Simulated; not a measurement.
# InP under biaxial strain, [001] free, part 2 of 3

How do the gap, the valleys and the masses of InP change in a film strained to its substrate, grown along [001]? The cell was relaxed beforehand at this level; its volume lies 2.3 % over that of the starting entry.

DFT r2SCAN, spin-orbit coupling, plane waves, PAW; PAW set soft_1.

So far, gap on the ground-state mesh (eV): step 2 (tighter thresholds) 1.00; step 4 (band edges, strain +0 %) 1.00; step 6 (band edges, strain -0.5 %) 1.01; step 8 (band edges, strain +0.5 %) 0.953.

The database entry behind the starting cell differs from later determinations by our own check (0.1 to 0.3 % short, probably kX units), so it need not match the best structure at ambient conditions.

### 10. Band edges, strain -1 %

The input, input.yaml:

```yaml
crystal:
  lattice:
    - [0.0, 2.9231850442, 2.984903174]
    - [2.9231850442, 0.0, 2.984903174]
    - [2.9231850442, 2.9231850442, 0.0]
  atoms:
    - { symbol: In, position: [0.0, 0.0, 0.0] }
    - { symbol: P, position: [0.75, 0.75, 0.75] }
kpoints:
  mp_grid: { grid: [6, 6, 6] }
hamiltonian:
  xc: r2scan
  pseudopotentials: { kind: paw_fr, paw: { folder: soft_1 } }
scf:
  occupations: { method: gaussian, width: 0.01 }
  n_extra_bands: 16
output:
  eigenvalues: true
  eigenstates:
    kpoints:
      - [0.0, 0.0, 0.0]
      - [0.0, 0.003721915, 0.003721915]
      - [0.003721915, 0.0, 0.003721915]
      - [0.003800497, 0.003800497, 0.0]
      - [0.002631791, 0.002631791, 0.005263582]
      - [-0.002631791, 0.002631791, 0.0]
      - [0.002687357, 0.005319148, 0.002631791]
      - [-0.002687357, -5.5566e-05, 0.002631791]
      [... 98 more points cut here ...]
magnetization:
  noncollinear: true
  spin_orbit: true
checkpoint:
  read: start.run
  write: ck
  compress: false
  write_wavefunctions: false
  write_every: 100000
```

Launch:

```console
$ dft run input.yaml --threads 4 --pin off --max-ram 16384MiB --backend cpu --events-out ev --progress --plain --runs-dir out
```

Numbers of over 12 decimals in the logs are rounded to 6 here.

Log:

```text
[...]
Crystal: 2 atoms, lattice volume = 51.012 Å³
Basis set: ecut = 500 eV, 1283 PW (Γ), exchange–correlation on 128×128×128 points (64 copies of the dense FFT grid, shifted against one another)
Bands: 34, of which v1, the nominal top of the filled ones, is band 18 counted from 1 (17 counted from 0)
Symmetry: 8 space group operations + 8 with time reversal
[...]
k-point 0: bands = [... 14 lower, 6.7102, 6.7102, 6.7492, 6.7492, 7.7678, 7.7678, 10.8047, 10.8047, ... 12 higher]
  k-point 1: bands = [... 14 lower, 6.3149, 6.3174, 6.4320, 6.4427, 8.8154, 8.8162, 11.2691, 11.3614, ... 12 higher]
  k-point 2: bands = [... 14 lower, 5.8123, 5.8143, 5.9708, 5.9800, 8.6607, 8.6635, 11.7675, 11.7773, ... 12 higher]
  k-point 29: bands = [... 14 lower, 4.3507, 4.3507, 4.4443, 4.4443, 8.7906, 8.7906, 9.3549, 9.3549, ... 12 higher]
[key lines of the parts left out:]
SCF converged after 2 iterations
Magnetization: |M| = 0.0000 μB,  M = (+0.0000, +0.0000, +0.0000) μB
Free energy (F): -6361.922203 eV
Fermi energy:    7.258502 eV
```

The job ended after 16 s (4 threads of Arm Neoverse V2, shared host; peak memory 0.72 GiB).

Principal masses from central differences at 0.008 and 0.03 1/Å; none where several bands meet, where no mass tensor could be fitted or where the gap at the point is too small for a parabola; none for the valence maximum, since another band lies close below it and the curvature changes within a few kT or between the two step lengths. Band extrema:

```tsv
band	point	k1	k2	k3	valleys in the zone	degeneracy	E - E_VBM (eV)	direct gap there (eV)	m1 (m_e)	m2 (m_e)	m3 (m_e)	DOS mass of one valley (m_e)	conductivity mass (m_e)	non-parabolicity (1/eV)
conduction	Γ	0	0	0	1	2	1.018	1.018	0.0752	0.0752	0.0789	0.0765	0.0764	1
valence	Γ	0	0	0	1	2	0	1.018	-	-	-	-	-	-
```

The gap is 1.018 eV, +18 meV against the first member of the series.

### 11. Cell, strain +1 %

The cell differs from the one that the last finished run ended in (c 4.134 → 4.218 Å, α 60.3 → 59.7°, β 60.3 → 59.7°, γ 59.3 → 60.7°; other edges change by under 0.2 %).

input.yaml, the sections that differ from step 10:

```yaml
crystal:
  lattice:
    - [0.0, 2.9822392875, 2.9205211576]
    - [2.9822392875, 0.0, 2.9205211576]
    - [2.9822392875, 2.9822392875, 0.0]
  atoms:
    - { symbol: In, position: [0.0, 0.0, 0.0] }
    - { symbol: P, position: [0.75, 0.75, 0.75] }
scf:
  occupations: { method: gaussian, width: 0.02 }
output:
  forces: true
  stress: true
  eigenvalues: true
# kpoints, hamiltonian, magnetization: as in step 10
# checkpoint: removed
```

Log:

```text
[...]
Crystal: 2 atoms, lattice volume = 51.949 Å³
Basis set: ecut = 500 eV, 1323 PW (Γ), exchange–correlation on 128×128×128 points (64 copies of the dense FFT grid, shifted against one another)
Bands: 26, of which v1, the nominal top of the filled ones, is band 18 counted from 1 (17 counted from 0)
Symmetry: 8 space group operations + 8 with time reversal
[...]
k-point 0: bands = [... 14 lower, 6.4566, 6.4566, 6.5352, 6.5352, 7.4347, 7.4347, 10.5783, 10.5783, ... 4 higher]
  k-point 1: bands = [... 14 lower, 6.0992, 6.1013, 6.2122, 6.2227, 8.5155, 8.5161, 11.0245, 11.1166, ... 4 higher]
  k-point 2: bands = [... 14 lower, 5.6098, 5.6120, 5.7627, 5.7718, 8.3824, 8.3850, 11.5318, 11.5384, ... 4 higher]
  k-point 29: bands = [... 14 lower, 4.0260, 4.0260, 4.1196, 4.1196, 8.4346, 8.4346, 8.8632, 8.8632, ... 4 higher]
[key lines of the parts left out:]
SCF converged after 7 iterations
Magnetization: |M| = 0.0000 μB,  M = (+0.0000, +0.0000, +0.0000) μB
Free energy (F): -6361.922346 eV
Fermi energy:    6.984932 eV
P = ⅓ Tr σ = -0.6090 GPa (-6.090 kbar)
```

It took 4.3 s on 4 threads; peak memory 0.72 GiB; 16 s of CPU time.

With a free strain of -1.09 %, built into this cell, the stress on the free axis is gone.

### 12. Band edges, strain +1 %

input.yaml, the sections that differ from step 11:

```yaml
scf:
  occupations: { method: gaussian, width: 0.01 }
  n_extra_bands: 16
output:
  eigenvalues: true
  eigenstates:
    kpoints:
      - [0.0, 0.0, 0.0]
      - [0.0, 0.003797105, 0.003797105]
      - [0.003797105, 0.0, 0.003797105]
      - [0.003718523, 0.003718523, 0.0]
      - [0.002684959, 0.002684959, 0.005369917]
      - [-0.002684959, 0.002684959, 0.0]
      - [0.002629393, 0.005314352, 0.002684959]
      - [-0.002629393, 5.5566e-05, 0.002684959]
      [... 98 more points cut here ...]
checkpoint:
  read: start.run
  write: ck
  compress: false
  write_wavefunctions: false
  write_every: 100000
# crystal, kpoints, hamiltonian, magnetization: as in step 11
```

Log:

```text
[...]
Crystal: 2 atoms, lattice volume = 51.949 Å³
Basis set: ecut = 500 eV, 1323 PW (Γ), exchange–correlation on 128×128×128 points (64 copies of the dense FFT grid, shifted against one another)
Bands: 34, of which v1, the nominal top of the filled ones, is band 18 counted from 1 (17 counted from 0)
Symmetry: 8 space group operations + 8 with time reversal
[...]
k-point 0: bands = [... 14 lower, 6.4566, 6.4566, 6.5352, 6.5352, 7.4347, 7.4347, 10.5783, 10.5783, ... 12 higher]
  k-point 1: bands = [... 14 lower, 6.0992, 6.1014, 6.2122, 6.2227, 8.5155, 8.5161, 11.0245, 11.1167, ... 12 higher]
  k-point 2: bands = [... 14 lower, 5.6098, 5.6120, 5.7627, 5.7718, 8.3824, 8.3850, 11.5318, 11.5384, ... 12 higher]
  k-point 29: bands = [... 14 lower, 4.0260, 4.0260, 4.1196, 4.1196, 8.4346, 8.4346, 8.8632, 8.8632, ... 12 higher]
[key lines of the parts left out:]
SCF converged after 2 iterations
Magnetization: |M| = 0.0000 μB,  M = (+0.0000, +0.0000, +0.0000) μB
Free energy (F): -6361.922346 eV
Fermi energy:    6.984945 eV
```

Elapsed: 16 s, on 4 threads; peak memory 0.72 GiB.

Principal masses from central differences at 0.008 and 0.03 1/Å; none where several bands meet, where no mass tensor could be fitted or where the gap at the point is too small for a parabola; none for the valence maximum, since another band lies close below it and the curvature changes within a few kT or between the two step lengths. Band extrema:

```tsv
band	point	k1	k2	k3	valleys in the zone	degeneracy	E - E_VBM (eV)	direct gap there (eV)	m1 (m_e)	m2 (m_e)	m3 (m_e)	DOS mass of one valley (m_e)	conductivity mass (m_e)	non-parabolicity (1/eV)
conduction	Γ	0	0	0	1	2	0.8995	0.8995	0.0674	0.0712	0.0712	0.0699	0.0699	1.1
valence	Γ	0	0	0	1	2	0	0.8995	-	-	-	-	-	-
```

The gap is 0.899 eV, -101 meV against the first member of the series.

### 13. Cell, strain -1.5 %

The cell differs from the one that the last finished run ended in (c 4.218 → 4.113 Å, α 59.7 → 60.5°, β 59.7 → 60.5°, γ 60.7 → 59.0°; other edges change by under 0.2 %).

input.yaml, the sections that differ from step 12:

```yaml
crystal:
  lattice:
    - [0.0, 2.9084214833, 3.0009986781]
    - [2.9084214833, 0.0, 3.0009986781]
    - [2.9084214833, 2.9084214833, 0.0]
  atoms:
    - { symbol: In, position: [0.0, 0.0, 0.0] }
    - { symbol: P, position: [0.75, 0.75, 0.75] }
scf:
  occupations: { method: gaussian, width: 0.02 }
output:
  forces: true
  stress: true
  eigenvalues: true
# kpoints, hamiltonian, magnetization: as in step 12
# checkpoint: removed
```

Log:

```text
[...]
Crystal: 2 atoms, lattice volume = 50.770 Å³
Basis set: ecut = 500 eV, 1283 PW (Γ), exchange–correlation on 128×128×120 points (64 copies of the dense FFT grid, shifted against one another)
Bands: 26, of which v1, the nominal top of the filled ones, is band 18 counted from 1 (17 counted from 0)
Symmetry: 8 space group operations + 8 with time reversal
[...]
k-point 0: bands = [... 14 lower, 6.7825, 6.7825, 6.8272, 6.8272, 7.8525, 7.8525, 10.8669, 10.8669, ... 4 higher]
  k-point 1: bands = [... 14 lower, 6.3528, 6.3566, 6.5101, 6.5198, 8.8923, 8.8936, 11.3071, 11.4430, ... 4 higher]
  k-point 2: bands = [... 14 lower, 5.8388, 5.8416, 6.0540, 6.0624, 8.7266, 8.7308, 11.8152, 11.8295, ... 4 higher]
  k-point 29: bands = [... 14 lower, 4.4371, 4.4371, 4.5307, 4.5307, 8.8868, 8.8868, 9.4822, 9.4822, ... 4 higher]
[key lines of the parts left out:]
SCF converged after 7 iterations
Magnetization: |M| = 0.0000 μB,  M = (+0.0000, +0.0000, +0.0000) μB
Free energy (F): -6361.918278 eV
Fermi energy:    7.339843 eV
P = ⅓ Tr σ = 0.9700 GPa (9.700 kbar)
```

Wall time 5.4 s (4 threads); peak memory 0.71 GiB.

With a free strain of +1.64 %, built into this cell, the stress on the free axis is gone.

### 14. Band edges, strain -1.5 %

input.yaml, the sections that differ from step 13:

```yaml
scf:
  occupations: { method: gaussian, width: 0.01 }
  n_extra_bands: 16
output:
  eigenvalues: true
  eigenstates:
    kpoints:
      - [0.0, 0.0, 0.0]
      - [0.0, 0.003703117, 0.003703117]
      - [0.003703117, 0.0, 0.003703117]
      - [0.00382099, 0.00382099, 0.0]
      - [0.002618499, 0.002618499, 0.005236999]
      - [-0.002618499, 0.002618499, 0.0]
      - [0.002701848, 0.005320347, 0.002618499]
      - [-0.002701848, -8.3349e-05, 0.002618499]
      [... 98 more points cut here ...]
checkpoint:
  read: start.run
  write: ck
  compress: false
  write_wavefunctions: false
  write_every: 100000
# crystal, kpoints, hamiltonian, magnetization: as in step 13
```

Log:

```text
[...]
Crystal: 2 atoms, lattice volume = 50.770 Å³
Basis set: ecut = 500 eV, 1283 PW (Γ), exchange–correlation on 128×128×120 points (64 copies of the dense FFT grid, shifted against one another)
Bands: 34, of which v1, the nominal top of the filled ones, is band 18 counted from 1 (17 counted from 0)
Symmetry: 8 space group operations + 8 with time reversal
[...]
k-point 0: bands = [... 14 lower, 6.7825, 6.7825, 6.8272, 6.8272, 7.8525, 7.8525, 10.8669, 10.8669, ... 12 higher]
  k-point 1: bands = [... 14 lower, 6.3528, 6.3566, 6.5101, 6.5198, 8.8923, 8.8936, 11.3071, 11.4430, ... 12 higher]
  k-point 2: bands = [... 14 lower, 5.8388, 5.8416, 6.0540, 6.0624, 8.7266, 8.7308, 11.8152, 11.8295, ... 12 higher]
  k-point 29: bands = [... 14 lower, 4.4371, 4.4371, 4.5307, 4.5307, 8.8868, 8.8868, 9.4822, 9.4822, ... 12 higher]
[key lines of the parts left out:]
SCF converged after 2 iterations
Magnetization: |M| = 0.0000 μB,  M = (+0.0000, +0.0000, +0.0000) μB
Free energy (F): -6361.918278 eV
Fermi energy:    7.339851 eV
```

The job ended after 16 s (4 threads; peak memory 0.71 GiB).

Principal masses from central differences at 0.008 and 0.03 1/Å; none where several bands meet, where no mass tensor could be fitted or where the gap at the point is too small for a parabola; none for the valence maximum, since another band lies close below it and the curvature changes within a few kT or between the two step lengths. Band extrema:

```tsv
band	point	k1	k2	k3	valleys in the zone	degeneracy	E - E_VBM (eV)	direct gap there (eV)	m1 (m_e)	m2 (m_e)	m3 (m_e)	DOS mass of one valley (m_e)	conductivity mass (m_e)	non-parabolicity (1/eV)
conduction	Γ	0	0	0	1	2	1.025	1.025	0.0761	0.0761	0.0816	0.0779	0.0778	1
valence	Γ	0	0	0	1	2	0	1.025	-	-	-	-	-	-
```

The gap is 1.025 eV, +25 meV against the first member of the series.

### 15. Cell, strain +1.5 %

The cell differs from the one that the last finished run ended in (c 4.113 → 4.238 Å, α 60.5 → 59.5°, β 60.5 → 59.5°, γ 59.0 → 61.0°; other edges change by under 0.2 %).

input.yaml, the sections that differ from step 14:

```yaml
crystal:
  lattice:
    - [0.0, 2.9970028483, 2.9044256535]
    - [2.9970028483, 0.0, 2.9044256535]
    - [2.9970028483, 2.9970028483, 0.0]
  atoms:
    - { symbol: In, position: [0.0, 0.0, 0.0] }
    - { symbol: P, position: [0.75, 0.75, 0.75] }
scf:
  occupations: { method: gaussian, width: 0.02 }
output:
  forces: true
  stress: true
  eigenvalues: true
# kpoints, hamiltonian, magnetization: as in step 14
# checkpoint: removed
```

Log:

```text
[...]
Crystal: 2 atoms, lattice volume = 52.175 Å³
Basis set: ecut = 500 eV, 1323 PW (Γ), exchange–correlation on 128×128×128 points (64 copies of the dense FFT grid, shifted against one another)
Bands: 26, of which v1, the nominal top of the filled ones, is band 18 counted from 1 (17 counted from 0)
Symmetry: 8 space group operations + 8 with time reversal
[...]
k-point 0: bands = [... 14 lower, 6.3880, 6.3880, 6.5088, 6.5088, 7.3531, 7.3531, 10.5270, 10.5270, ... 4 higher]
  k-point 1: bands = [... 14 lower, 6.0309, 6.0341, 6.1780, 6.1877, 8.4429, 8.4437, 10.9404, 11.0762, ... 4 higher]
  k-point 2: bands = [... 14 lower, 5.5374, 5.5404, 5.7391, 5.7475, 8.3101, 8.3140, 11.4617, 11.4699, ... 4 higher]
  k-point 29: bands = [... 14 lower, 3.9498, 3.9498, 4.0435, 4.0435, 8.3527, 8.3527, 8.7446, 8.7446, ... 4 higher]
[key lines of the parts left out:]
SCF converged after 7 iterations
Magnetization: |M| = 0.0000 μB,  M = (+0.0000, +0.0000, +0.0000) μB
Free energy (F): -6361.918736 eV
Fermi energy:    6.930935 eV
P = ⅓ Tr σ = -0.9056 GPa (-9.056 kbar)
```

Wall time 4.3 s (4 threads); peak memory 0.71 GiB.

With a free strain of -1.64 %, built into this cell, the stress on the free axis is gone.

### 16. Band edges, strain +1.5 %

input.yaml, the sections that differ from step 15:

```yaml
scf:
  occupations: { method: gaussian, width: 0.01 }
  n_extra_bands: 16
output:
  eigenvalues: true
  eigenstates:
    kpoints:
      - [0.0, 0.0, 0.0]
      - [0.0, 0.003815903, 0.003815903]
      - [0.003815903, 0.0, 0.003815903]
      - [0.00369803, 0.00369803, 0.0]
      - [0.002698251, 0.002698251, 0.005396501]
      - [-0.002698251, 0.002698251, 0.0]
      - [0.002614902, 0.005313152, 0.002698251]
      - [-0.002614902, 8.3349e-05, 0.002698251]
      [... 98 more points cut here ...]
checkpoint:
  read: start.run
  write: ck
  compress: false
  write_wavefunctions: false
  write_every: 100000
# crystal, kpoints, hamiltonian, magnetization: as in step 15
```

Log:

```text
[...]
Crystal: 2 atoms, lattice volume = 52.175 Å³
Basis set: ecut = 500 eV, 1323 PW (Γ), exchange–correlation on 128×128×128 points (64 copies of the dense FFT grid, shifted against one another)
Bands: 34, of which v1, the nominal top of the filled ones, is band 18 counted from 1 (17 counted from 0)
Symmetry: 8 space group operations + 8 with time reversal
[...]
k-point 0: bands = [... 14 lower, 6.3880, 6.3880, 6.5088, 6.5088, 7.3531, 7.3531, 10.5270, 10.5270, ... 12 higher]
  k-point 1: bands = [... 14 lower, 6.0309, 6.0341, 6.1781, 6.1877, 8.4429, 8.4438, 10.9404, 11.0762, ... 12 higher]
  k-point 2: bands = [... 14 lower, 5.5374, 5.5404, 5.7391, 5.7475, 8.3101, 8.3140, 11.4617, 11.4699, ... 12 higher]
  k-point 29: bands = [... 14 lower, 3.9499, 3.9499, 4.0435, 4.0435, 8.3527, 8.3527, 8.7447, 8.7447, ... 12 higher]
[key lines of the parts left out:]
SCF converged after 2 iterations
Magnetization: |M| = 0.0000 μB,  M = (+0.0000, +0.0000, +0.0000) μB
Free energy (F): -6361.918736 eV
Fermi energy:    6.930948 eV
```

Elapsed: 16 s, on 4 threads; peak memory 0.72 GiB; 61 s of CPU time.

Principal masses from central differences at 0.008 and 0.03 1/Å; none where several bands meet, where no mass tensor could be fitted or where the gap at the point is too small for a parabola. Band extrema:

```tsv
band	point	k1	k2	k3	valleys in the zone	degeneracy	E - E_VBM (eV)	direct gap there (eV)	m1 (m_e)	m2 (m_e)	m3 (m_e)	DOS mass of one valley (m_e)	conductivity mass (m_e)	non-parabolicity (1/eV)
conduction	Γ	0	0	0	1	2	0.8443	0.8443	0.0642	0.0701	0.0701	0.0681	0.068	1.1
valence	Γ	0	0	0	1	2	0	0.8443	0.0668	0.376	0.376	0.211	0.148	8.8
```

The gap is 0.844 eV, -156 meV against the first member of the series.

### 17. Cell, strain -2 %

The cell differs from the one that the last finished run ended in (c 4.238 → 4.092 Å, α 59.5 → 60.7°, β 59.5 → 60.7°, γ 61.0 → 58.6°; other edges change by under 0.2 %).

input.yaml, the sections that differ from step 16:

```yaml
crystal:
  lattice:
    - [0.0, 2.8936579225, 3.0159957324]
    - [2.8936579225, 0.0, 3.0159957324]
    - [2.8936579225, 2.8936579225, 0.0]
  atoms:
    - { symbol: In, position: [0.0, 0.0, 0.0] }
    - { symbol: P, position: [0.75, 0.75, 0.75] }
scf:
  occupations: { method: gaussian, width: 0.02 }
output:
  forces: true
  stress: true
  eigenvalues: true
# kpoints, hamiltonian, magnetization: as in step 16
# checkpoint: removed
```

Log:

```text
[...]
Crystal: 2 atoms, lattice volume = 50.507 Å³
Basis set: ecut = 500 eV, 1283 PW (Γ), exchange–correlation on 128×128×120 points (64 copies of the dense FFT grid, shifted against one another)
Bands: 26, of which v1, the nominal top of the filled ones, is band 18 counted from 1 (17 counted from 0)
Symmetry: 8 space group operations + 8 with time reversal
[...]
k-point 0: bands = [... 14 lower, 6.8640, 6.8640, 6.9111, 6.9111, 7.9447, 7.9447, 10.9358, 10.9358, ... 4 higher]
  k-point 1: bands = [... 14 lower, 6.3951, 6.4000, 6.5955, 6.6045, 8.9762, 8.9780, 11.3515, 11.5254, ... 4 higher]
  k-point 2: bands = [... 14 lower, 5.8691, 5.8725, 6.1446, 6.1525, 8.7971, 8.8027, 11.8680, 11.8860, ... 4 higher]
  k-point 29: bands = [... 14 lower, 4.5275, 4.5275, 4.6211, 4.6211, 8.9884, 8.9884, 9.6136, 9.6136, ... 4 higher]
[key lines of the parts left out:]
SCF converged after 7 iterations
Magnetization: |M| = 0.0000 μB,  M = (+0.0000, +0.0000, +0.0000) μB
Free energy (F): -6361.912693 eV
Fermi energy:    7.427899 eV
P = ⅓ Tr σ = 1.3343 GPa (13.343 kbar)
```

Wall time 4.9 s (4 threads); peak memory 0.69 GiB.

With a free strain of +2.14 %, built into this cell, the stress on the free axis is gone.

(Continued in part 3 of 3.)

[Launcher and loader lines and one remark on files are left out of these logs.]

[Logs are printed without paths, hosts, clocks, repeated set-up lines and the standing remarks that a program may print on its own settings, such as how far it seeks lower states.]

[Hosts, paths, dates, database ids (printed as entryN), source tags and the programs' standing remarks are cut or masked in the printed files.]
